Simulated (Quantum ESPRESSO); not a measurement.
## MnSe: orders under a distortion at fixed volume

How does a distortion at fixed volume change the magnetic state of MnSe?

Method: PBE; plane waves with GBRV 1.5 PBE potentials, no spin-orbit coupling, in Quantum ESPRESSO 7.5.

The database entry behind the starting cell is an old determination (1938), so it need not match the best structure at ambient conditions.

### Step 1. Set-up

It takes space group F-43m (No. 216, cubic). The conventional cell has a = 5.820 Å, b = 5.820 Å, c = 5.820 Å, α = 90.00°, β = 90.00°, γ = 90.00°. Nearest to Mn lie 4 Se at 2.52 Å. Nearest to Se lie 4 Mn at 2.52 Å. Farther neighbours and most contacts between anions are not listed.

Structure file:

```
CELL_PARAMETERS angstrom
0.00000 2.91000 2.91000
2.91000 0.00000 2.91000
2.91000 2.91000 0.00000
ATOMIC_POSITIONS crystal
Mn 0.00000 0.00000 0.00000
Se 0.25000 0.25000 0.25000
```

The cell comes from the Crystallography Open Database.

### Step 2. Factor along z 0.92, ferro +

Lengths along Cartesian z scale by the factor and those normal to it by its inverse root. Atoms keep their fractional places. Seeded atoms are those given a starting moment.

ASE passes magmoms on as starting_magnetization. pw.x reads values of 1 or more as Bohr magnetons; where all are smaller, it reads them as fractions of the valence charge.

File pw.py:

```python
from ase import Atoms
from ase.calculators.espresso import Espresso, EspressoProfile

atoms = Atoms(['Mn', 'Se'],
    cell=[[0.0, 3.03388472, 2.6772],
         [3.03388472, 0.0, 2.6772],
         [3.03388472, 3.03388472, 0.0]],
    scaled_positions=[[0.0, 0.0, 0.0],
         [0.25, 0.25, 0.25]],
    pbc=True,
    magmoms=[4.5, 0.0])
input_data = {
    'control': {'calculation': 'scf', 'prefix': 'pwscf', 'outdir': './tmp', 'disk_io': 'nowf', 'tprnfor': True, 'tstress': True},
    'system': {'ecutwfc': 40.0, 'ecutrho': 280.0, 'nbnd': 19, 'occupations': 'smearing', 'smearing': 'fd', 'degauss': 0.00999582, 'nspin': 2},
    'electrons': {'conv_thr': 4e-09, 'electron_maxstep': 150, 'mixing_beta': 0.3},
}
atoms.calc = Espresso(
    profile=EspressoProfile(command='mpirun -n 2 pw.x -nk 2', pseudo_dir='pseudo'),
    pseudopotentials={'Mn': 'mn_pbe_v1.5.uspp.F.UPF', 'Se': 'se_pbe_v1.uspp.F.UPF'},
    input_data=input_data,
    kpts=(6, 6, 6),
    koffset=(0, 0, 0))
atoms.get_potential_energy()
energy = atoms.calc.results['free_energy']
print(f'free energy: {energy:.6f} eV')
print('site moments (muB):', atoms.get_magnetic_moments().round(3))
```

Run with:

```
$ OMP_NUM_THREADS=1 python3 pw.py > pw.log
```

Output:

```text
free energy: -3467.577913 eV
site moments (muB): [4.178 0.074]

--- espresso.pwo ---
Program PWSCF v.7.5 starts

Warning: card &CELL ignored
Warning: card &FCP ignored
Warning: card &RISM ignored

     Message from routine setup:
     using ibrav=0 with symmetry is DISCOURAGED, use correct ibrav instead

     K-points division:     npool     =       2
     Subspace diagonalization in iterative solution of the eigenvalue problem:

     bravais-lattice index     =            0
     lattice parameter (alat)  =       7.6462  a.u.
     unit-cell volume          =     332.5872 (a.u.)^3
     number of atoms/cell      =            2
     number of atomic types    =            2
     number of electrons       =        21.00
     number of Kohn-Sham states=           19
     kinetic-energy cutoff     =      40.0000  Ry
     charge density cutoff     =     280.0000  Ry
     scf convergence threshold =      4.0E-09
     mixing beta               =       0.3000
     number of iterations used =            8  plain     mixing
     Exchange-correlation= SLA  PW   PBE  PBE
                           (   1   4   3   4   0   0   0)

     celldm(1)=   7.646238  celldm(2)=   0.000000  celldm(3)=   0.000000
     celldm(4)=   0.000000  celldm(5)=   0.000000  celldm(6)=   0.000000

     crystal axes: (cart. coord. in units of alat)
               a(1) = (   0.000000   0.749808   0.661655 )
               a(2) = (   0.749808   0.000000   0.661655 )
               a(3) = (   0.749808   0.749808   0.000000 )

     reciprocal axes: (cart. coord. in units 2 pi/alat)
               b(1) = ( -0.666837  0.666837  0.755680 )
               b(2) = (  0.666837 -0.666837  0.755680 )
               b(3) = (  0.666837  0.666837 -0.755680 )

     PseudoPot. # 1 for Mn read from file:
     mn_pbe_v1.5.uspp.F.UPF
     Pseudo is Ultrasoft + core correction, Zval = 15.0

     PseudoPot. # 2 for Se read from file:
     se_pbe_v1.uspp.F.UPF
     Pseudo is Ultrasoft + core correction, Zval =  6.0

     atomic species   valence    mass     pseudopotential
     Mn               15.00    54.93804     Mn( 1.00)
     Se                6.00    78.97100     Se( 1.00)

     Starting magnetic structure
     atomic species   magnetization
     Mn              0.300
     Se              0.000

      8 Sym. Ops. (no inversion) found

   Cartesian axes

     site n.     atom                  positions (alat units)
         1        Mn     tau(   1) = (   0.0000000   0.0000000   0.0000000  )
         2        Se     tau(   2) = (   0.3749040   0.3749040   0.3308277  )

     number of k points=    30  Fermi-Dirac smearing, width (Ry)=  0.0100
                       cart. coord. in units 2pi/alat
        k(    1) = (   0.0000000   0.0000000   0.0000000), wk =   0.0046296
        k(    2) = (   0.1111396   0.1111396  -0.1259467), wk =   0.0370370
        k(    3) = (   0.2222791   0.2222791  -0.2518935), wk =   0.0370370
        k(    4) = (  -0.3334187  -0.3334187   0.3778402), wk =   0.0185185
        k(    5) = (   0.2222791  -0.0000000  -0.0000000), wk =   0.0185185
        [... 25 further k-points ...]

     Dense  grid:    26367 G-vectors     FFT dimensions: (  45,  45,  45)

     Smooth grid:    11401 G-vectors     FFT dimensions: (  32,  32,  36)

     Check: negative core charge=   -0.000026
     Generating pointlists ...
     new r_m :   0.2578 (alat units)  1.9711 (a.u.) for type    1
     new r_m :   0.2578 (alat units)  1.9711 (a.u.) for type    2

     Initial potential from superposition of free atoms

     starting charge      20.4998, renormalised to      21.0000
     Starting wfcs are   17 randomized atomic wfcs +    2 random wfcs

     Self-consistent Calculation

     iteration #  1     ecut=    40.00 Ry     beta= 0.30
     Davidson diagonalization with overlap
     ethr =  1.00E-02,  avg # of iterations =  5.6

     total energy              =    -254.68964601 Ry
     estimated scf accuracy    <       0.67074602 Ry

     total magnetization       =     4.64 Bohr mag/cell
     absolute magnetization    =     4.64 Bohr mag/cell

     iteration #  2     ecut=    40.00 Ry     beta= 0.30
     Davidson diagonalization with overlap
     ethr =  3.19E-03,  avg # of iterations =  1.8

     total energy              =    -254.84704784 Ry
     estimated scf accuracy    <       0.05637764 Ry

     total magnetization       =     4.64 Bohr mag/cell
     absolute magnetization    =     4.64 Bohr mag/cell

     [... further iterations left out ...]

     iteration #  9     ecut=    40.00 Ry     beta= 0.30
     Davidson diagonalization with overlap
     ethr =  6.10E-10,  avg # of iterations =  3.9

     negative rho (up, down):  0.000E+00 3.514E-04

     total energy              =    -254.86229798 Ry
     estimated scf accuracy    <       0.00000002 Ry

     total magnetization       =     4.83 Bohr mag/cell
     absolute magnetization    =     4.83 Bohr mag/cell

     iteration # 10     ecut=    40.00 Ry     beta= 0.30
     Davidson diagonalization with overlap
     ethr =  9.51E-11,  avg # of iterations =  3.0

     negative rho (up, down):  0.000E+00 3.513E-04

     Magnetic moment per site  (integrated on atomic sphere of radius R)
     atom   1 (R=0.258)  charge= 13.1204  magn=  4.1781
     atom   2 (R=0.258)  charge=  3.8787  magn=  0.0745

     End of self-consistent calculation

     [... lines left out ...]
     the Fermi energy is     7.0644 ev

!    total energy              =    -254.86229806 Ry
     estimated scf accuracy    <          2.4E-09 Ry
     smearing contrib. (-TS)   =      -0.00375889 Ry
     internal energy E=F+TS    =    -254.85853917 Ry

     The total energy is F=E-TS. E is the sum of the following terms:
     one-electron contribution =    -163.17436744 Ry
     hartree contribution      =      86.88972581 Ry
     xc contribution           =     -56.43963331 Ry
     ewald contribution        =    -122.13426424 Ry

     total magnetization       =     4.83 Bohr mag/cell
     absolute magnetization    =     4.83 Bohr mag/cell

     convergence has been achieved in  10 iterations

     negative rho (up, down):  0.000E+00 3.513E-04

     Forces acting on atoms (cartesian axes, Ry/au):

     atom    1 type  1   force =    -0.00000000    0.00000000   -0.00000000
     atom    2 type  2   force =     0.00000000   -0.00000000    0.00000000

     Total force =     0.000000     Total SCF correction =     0.000000

     Computing stress (Cartesian axis) and pressure

     negative rho (up, down):  0.000E+00 3.513E-04
          total   stress  (Ry/bohr**3)                   (kbar)     P=       17.40
   0.00009013  -0.00000000  -0.00000000           13.26       -0.00       -0.00
  -0.00000000   0.00009013   0.00000000           -0.00       13.26        0.00
  -0.00000000   0.00000000   0.00017459           -0.00        0.00       25.68

=------------------------------------------------------------------------------=
   JOB DONE.
=------------------------------------------------------------------------------=
```

Wall time 20 s (2 MPI ranks of Arm Neoverse V1, shared host); peak memory 0.29 GiB.

Spin moment in the atom's sphere by atom:

```tsv
atom	spin moment in the atom's sphere (μB)
Mn1	4.18
Se2	0.07
```

Read from the output:

```
smearing term TS       : 0.05114 eV
pressure               : 1.740 GPa
magnetization          : 4.829 μB
absolute magnetization : 4.829 μB
final state            : ferromagnetic
```

### Step 3. Factor along z 0.92, antiferro q=(0,0,1/2) +-

The wavevector q is in fractions of the reciprocal vectors of the crystal's primitive cell, as the cells of these inputs are built from it; moments change sign between cells as cos(2π q·R).

File pw.py:

```python
from ase import Atoms
from ase.calculators.espresso import Espresso, EspressoProfile

atoms = Atoms(['Mn', 'Mn', 'Se', 'Se'],
    cell=[[0.0, 3.03388472, 2.6772],
         [3.03388472, 0.0, 2.6772],
         [6.06776945, 6.06776945, 0.0]],
    scaled_positions=[[0.0, 0.0, 0.0],
         [0.0, 0.0, 0.5],
         [0.25, 0.25, 0.125],
         [0.25, 0.25, 0.625]],
    pbc=True,
    magmoms=[4.5, -4.5, 0.0, 0.0])
input_data = {
    'control': {'calculation': 'scf', 'prefix': 'pwscf', 'outdir': './tmp', 'disk_io': 'nowf', 'tprnfor': True, 'tstress': True},
    'system': {'ecutwfc': 40.0, 'ecutrho': 280.0, 'nbnd': 30, 'occupations': 'smearing', 'smearing': 'fd', 'degauss': 0.00999582, 'nspin': 2},
    'electrons': {'conv_thr': 8e-09, 'electron_maxstep': 150, 'mixing_beta': 0.3},
}
atoms.calc = Espresso(
    profile=EspressoProfile(command='mpirun -n 2 pw.x -nk 2', pseudo_dir='pseudo'),
    pseudopotentials={'Mn': 'mn_pbe_v1.5.uspp.F.UPF', 'Se': 'se_pbe_v1.uspp.F.UPF'},
    input_data=input_data,
    kpts=(6, 6, 3),
    koffset=(0, 0, 0))
atoms.get_potential_energy()
energy = atoms.calc.results['free_energy']
print(f'free energy: {energy:.6f} eV')
print('site moments (muB):', atoms.get_magnetic_moments().round(3))
```

File espresso.pwi:

```
&CONTROL
   calculation      = 'scf'
   tstress          = .true.
   tprnfor          = .true.
   outdir           = './tmp'
   prefix           = 'pwscf'
   disk_io          = 'nowf'
   pseudo_dir       = 'pseudo'
/
&SYSTEM
   nbnd             = 30
   ecutwfc          = 40.0
   ecutrho          = 280.0
   occupations      = 'smearing'
   degauss          = 0.00999582
   smearing         = 'fd'
   nspin            = 2
   starting_magnetization(1) = 4.5
   starting_magnetization(2) = -4.5
   starting_magnetization(3) = 0.0
   ntyp             = 3
   nat              = 4
   ibrav            = 0
/
&ELECTRONS
   electron_maxstep = 150
   conv_thr         = 8e-09
   mixing_beta      = 0.3
/
&IONS
/
&CELL
/
&FCP
/
&RISM
/
ATOMIC_SPECIES
Mn  54.938044 mn_pbe_v1.5.uspp.F.UPF
Mn1 54.938044 mn_pbe_v1.5.uspp.F.UPF
Se  78.971 se_pbe_v1.uspp.F.UPF

K_POINTS automatic
6 6 3  0 0 0

CELL_PARAMETERS angstrom
0.00000000000000 3.03388472000000 2.67720000000000
3.03388472000000 0.00000000000000 2.67720000000000
6.06776945000000 6.06776945000000 0.00000000000000

ATOMIC_POSITIONS angstrom
Mn  0.0000000000 0.0000000000 0.0000000000  
Mn1 3.0338847250 3.0338847250 0.0000000000  
Se  1.5169423612 1.5169423612 1.3386000000  
Se  4.5508270862 4.5508270862 1.3386000000
```

Run with:

```
$ OMP_NUM_THREADS=1 python3 pw.py > pw.log
```

Output:

```text
     [... lines left out ...]
free energy: -6935.494303 eV
site moments (muB): [ 4.088 -4.088  0.037 -0.037]
--- espresso.pwo ---
Program PWSCF v.7.5 starts
     [... lines left out ...]
     number of atoms/cell      =            4
     [... lines left out ...]
     number of electrons       =        42.00
     number of Kohn-Sham states=           30
     kinetic-energy cutoff     =      40.0000  Ry
     charge density cutoff     =     280.0000  Ry
     scf convergence threshold =      8.0E-09
     [... lines left out ...]
      2 Sym. Ops. (no inversion) found
     [... lines left out ...]
     number of k points=    34  Fermi-Dirac smearing, width (Ry)=  0.0100
     [... lines left out ...]
     iteration # 12     ecut=    40.00 Ry     beta= 0.30
     [... lines left out ...]
     Magnetic moment per site  (integrated on atomic sphere of radius R)
     atom   1 (R=0.258)  charge= 13.1295  magn=  4.0880
     atom   2 (R=0.258)  charge= 13.1295  magn= -4.0880
     atom   3 (R=0.258)  charge=  3.8725  magn=  0.0366
     atom   4 (R=0.258)  charge=  3.8725  magn= -0.0366
     [... lines left out ...]
     the Fermi energy is     7.0182 ev
!    total energy              =    -509.74947378 Ry
     estimated scf accuracy    <          1.1E-09 Ry
     smearing contrib. (-TS)   =      -0.00170344 Ry
     [... lines left out ...]
     total magnetization       =     0.00 Bohr mag/cell
     absolute magnetization    =     9.18 Bohr mag/cell
     convergence has been achieved in  12 iterations
     [... lines left out ...]
     Total force =     0.018757     Total SCF correction =     0.000021
     [... lines left out ...]
          total   stress  (Ry/bohr**3)                   (kbar)     P=       -0.25
     [... lines left out ...]
```

Elapsed: 83 s, on 2 MPI ranks; peak memory 0.5 GiB.

Spin moment in the atom's sphere by atom:

```tsv
atom	spin moment in the atom's sphere (μB)
Mn1	4.09
Mn2	-4.09
Se3	0.04
Se4	-0.04
```

Read from the output:

* smearing term TS: 0.02318 eV
* pressure: -0.0248 GPa
* magnetization: 0 μB
* absolute magnetization: 9.177 μB
* final state: antiferromagnetic

### Step 4. Factor along z 0.92, no spin polarisation

File pw.py:

```python
from ase import Atoms
from ase.calculators.espresso import Espresso, EspressoProfile

atoms = Atoms(['Mn', 'Se'],
    cell=[[0.0, 3.03388472, 2.6772],
         [3.03388472, 0.0, 2.6772],
         [3.03388472, 3.03388472, 0.0]],
    scaled_positions=[[0.0, 0.0, 0.0],
         [0.25, 0.25, 0.25]],
    pbc=True)
input_data = {
    'control': {'calculation': 'scf', 'prefix': 'pwscf', 'outdir': './tmp', 'disk_io': 'nowf', 'tprnfor': True, 'tstress': True},
    'system': {'ecutwfc': 40.0, 'ecutrho': 280.0, 'nbnd': 17, 'occupations': 'smearing', 'smearing': 'fd', 'degauss': 0.00999582},
    'electrons': {'conv_thr': 4e-09, 'electron_maxstep': 150, 'mixing_beta': 0.3},
}
atoms.calc = Espresso(
    profile=EspressoProfile(command='mpirun -n 2 pw.x -nk 2', pseudo_dir='pseudo'),
    pseudopotentials={'Mn': 'mn_pbe_v1.5.uspp.F.UPF', 'Se': 'se_pbe_v1.uspp.F.UPF'},
    input_data=input_data,
    kpts=(6, 6, 6),
    koffset=(0, 0, 0))
atoms.get_potential_energy()
energy = atoms.calc.results['free_energy']
print(f'free energy: {energy:.6f} eV')
```

Run with:

```
$ OMP_NUM_THREADS=1 python3 pw.py > pw.log
```

Output:

```text
     [... lines left out ...]
free energy: -3465.888383 eV
--- espresso.pwo ---
Program PWSCF v.7.5 starts
     [... lines left out ...]
     number of atoms/cell      =            2
     [... lines left out ...]
     number of electrons       =        21.00
     number of Kohn-Sham states=           17
     kinetic-energy cutoff     =      40.0000  Ry
     charge density cutoff     =     280.0000  Ry
     scf convergence threshold =      4.0E-09
     [... lines left out ...]
      8 Sym. Ops. (no inversion) found
     [... lines left out ...]
     number of k points=    30  Fermi-Dirac smearing, width (Ry)=  0.0100
     [... lines left out ...]
     iteration # 11     ecut=    40.00 Ry     beta= 0.30
     [... lines left out ...]
     the Fermi energy is     6.4761 ev
!    total energy              =    -254.73811989 Ry
     estimated scf accuracy    <          1.7E-09 Ry
     smearing contrib. (-TS)   =      -0.02166552 Ry
     [... lines left out ...]
     convergence has been achieved in  11 iterations
     [... lines left out ...]
     Total force =     0.000000     Total SCF correction =     0.000000
     [... lines left out ...]
          total   stress  (Ry/bohr**3)                   (kbar)     P=     -146.74
     [... lines left out ...]
```

Elapsed: 12 s, on 2 MPI ranks; peak memory 0.26 GiB.

Read from the output:

```
smearing term TS : 0.2948 eV
pressure         : -14.67 GPa
final state      : non-magnetic (no spin polarisation)
```

### Step 5. Factor along z 1.08, ferro +

File pw.py:

```python
from ase import Atoms
from ase.calculators.espresso import Espresso, EspressoProfile

atoms = Atoms(['Mn', 'Se'],
    cell=[[0.0, 2.80014881, 3.1428],
         [2.80014881, 0.0, 3.1428],
         [2.80014881, 2.80014881, 0.0]],
    scaled_positions=[[0.0, 0.0, 0.0],
         [0.25, 0.25, 0.25]],
    pbc=True,
    magmoms=[4.5, 0.0])
input_data = {
    'control': {'calculation': 'scf', 'prefix': 'pwscf', 'outdir': './tmp', 'disk_io': 'nowf', 'tprnfor': True, 'tstress': True},
    'system': {'ecutwfc': 40.0, 'ecutrho': 280.0, 'nbnd': 19, 'occupations': 'smearing', 'smearing': 'fd', 'degauss': 0.00999582, 'nspin': 2},
    'electrons': {'conv_thr': 4e-09, 'electron_maxstep': 150, 'mixing_beta': 0.3},
}
atoms.calc = Espresso(
    profile=EspressoProfile(command='mpirun -n 2 pw.x -nk 2', pseudo_dir='pseudo'),
    pseudopotentials={'Mn': 'mn_pbe_v1.5.uspp.F.UPF', 'Se': 'se_pbe_v1.uspp.F.UPF'},
    input_data=input_data,
    kpts=(6, 6, 6),
    koffset=(0, 0, 0))
atoms.get_potential_energy()
energy = atoms.calc.results['free_energy']
print(f'free energy: {energy:.6f} eV')
print('site moments (muB):', atoms.get_magnetic_moments().round(3))
```

Run with:

```
$ OMP_NUM_THREADS=1 python3 pw.py > pw.log
```

Output:

```text
     [... lines left out ...]
free energy: -3467.573101 eV
site moments (muB): [4.174 0.074]
--- espresso.pwo ---
Program PWSCF v.7.5 starts
     [... lines left out ...]
     number of atoms/cell      =            2
     [... lines left out ...]
     number of electrons       =        21.00
     number of Kohn-Sham states=           19
     kinetic-energy cutoff     =      40.0000  Ry
     charge density cutoff     =     280.0000  Ry
     scf convergence threshold =      4.0E-09
     [... lines left out ...]
      8 Sym. Ops. (no inversion) found
     [... lines left out ...]
     number of k points=    30  Fermi-Dirac smearing, width (Ry)=  0.0100
     [... lines left out ...]
     iteration # 10     ecut=    40.00 Ry     beta= 0.30
     [... lines left out ...]
     Magnetic moment per site  (integrated on atomic sphere of radius R)
     atom   1 (R=0.248)  charge= 13.1201  magn=  4.1739
     atom   2 (R=0.248)  charge=  3.8767  magn=  0.0736
     [... lines left out ...]
     the Fermi energy is     7.0619 ev
!    total energy              =    -254.86194439 Ry
     estimated scf accuracy    <          1.9E-09 Ry
     smearing contrib. (-TS)   =      -0.00380194 Ry
     [... lines left out ...]
     total magnetization       =     4.82 Bohr mag/cell
     absolute magnetization    =     4.82 Bohr mag/cell
     convergence has been achieved in  10 iterations
     [... lines left out ...]
     Total force =     0.000000     Total SCF correction =     0.000000
     [... lines left out ...]
          total   stress  (Ry/bohr**3)                   (kbar)     P=       17.83
     [... lines left out ...]
```

It took 22 s on 2 MPI ranks; peak memory 0.31 GiB; 43 s of CPU time.

This step gave:

* smearing term TS: 0.05173 eV
* pressure: 1.783 GPa
* magnetization: 4.825 μB
* absolute magnetization: 4.825 μB
* final state: ferromagnetic
* largest moment: 4.174 μB

(Part 1 of 2 ends here.)

[Logs and program files are shortened in this print: banners, set-up blocks, solver, clock and traceback lines can be left out without a mark of their own.]

[Logs are printed without paths, hosts, clocks, repeated set-up lines and the standing remarks that a program may print on its own settings, such as how far it seeks lower states.]

[Hosts, paths, dates, database ids (printed as entryN), source tags and the programs' standing remarks are cut or masked in the printed files.]

[Where a cell is said to come from a database of computed structures, the database is the Materials Project.]
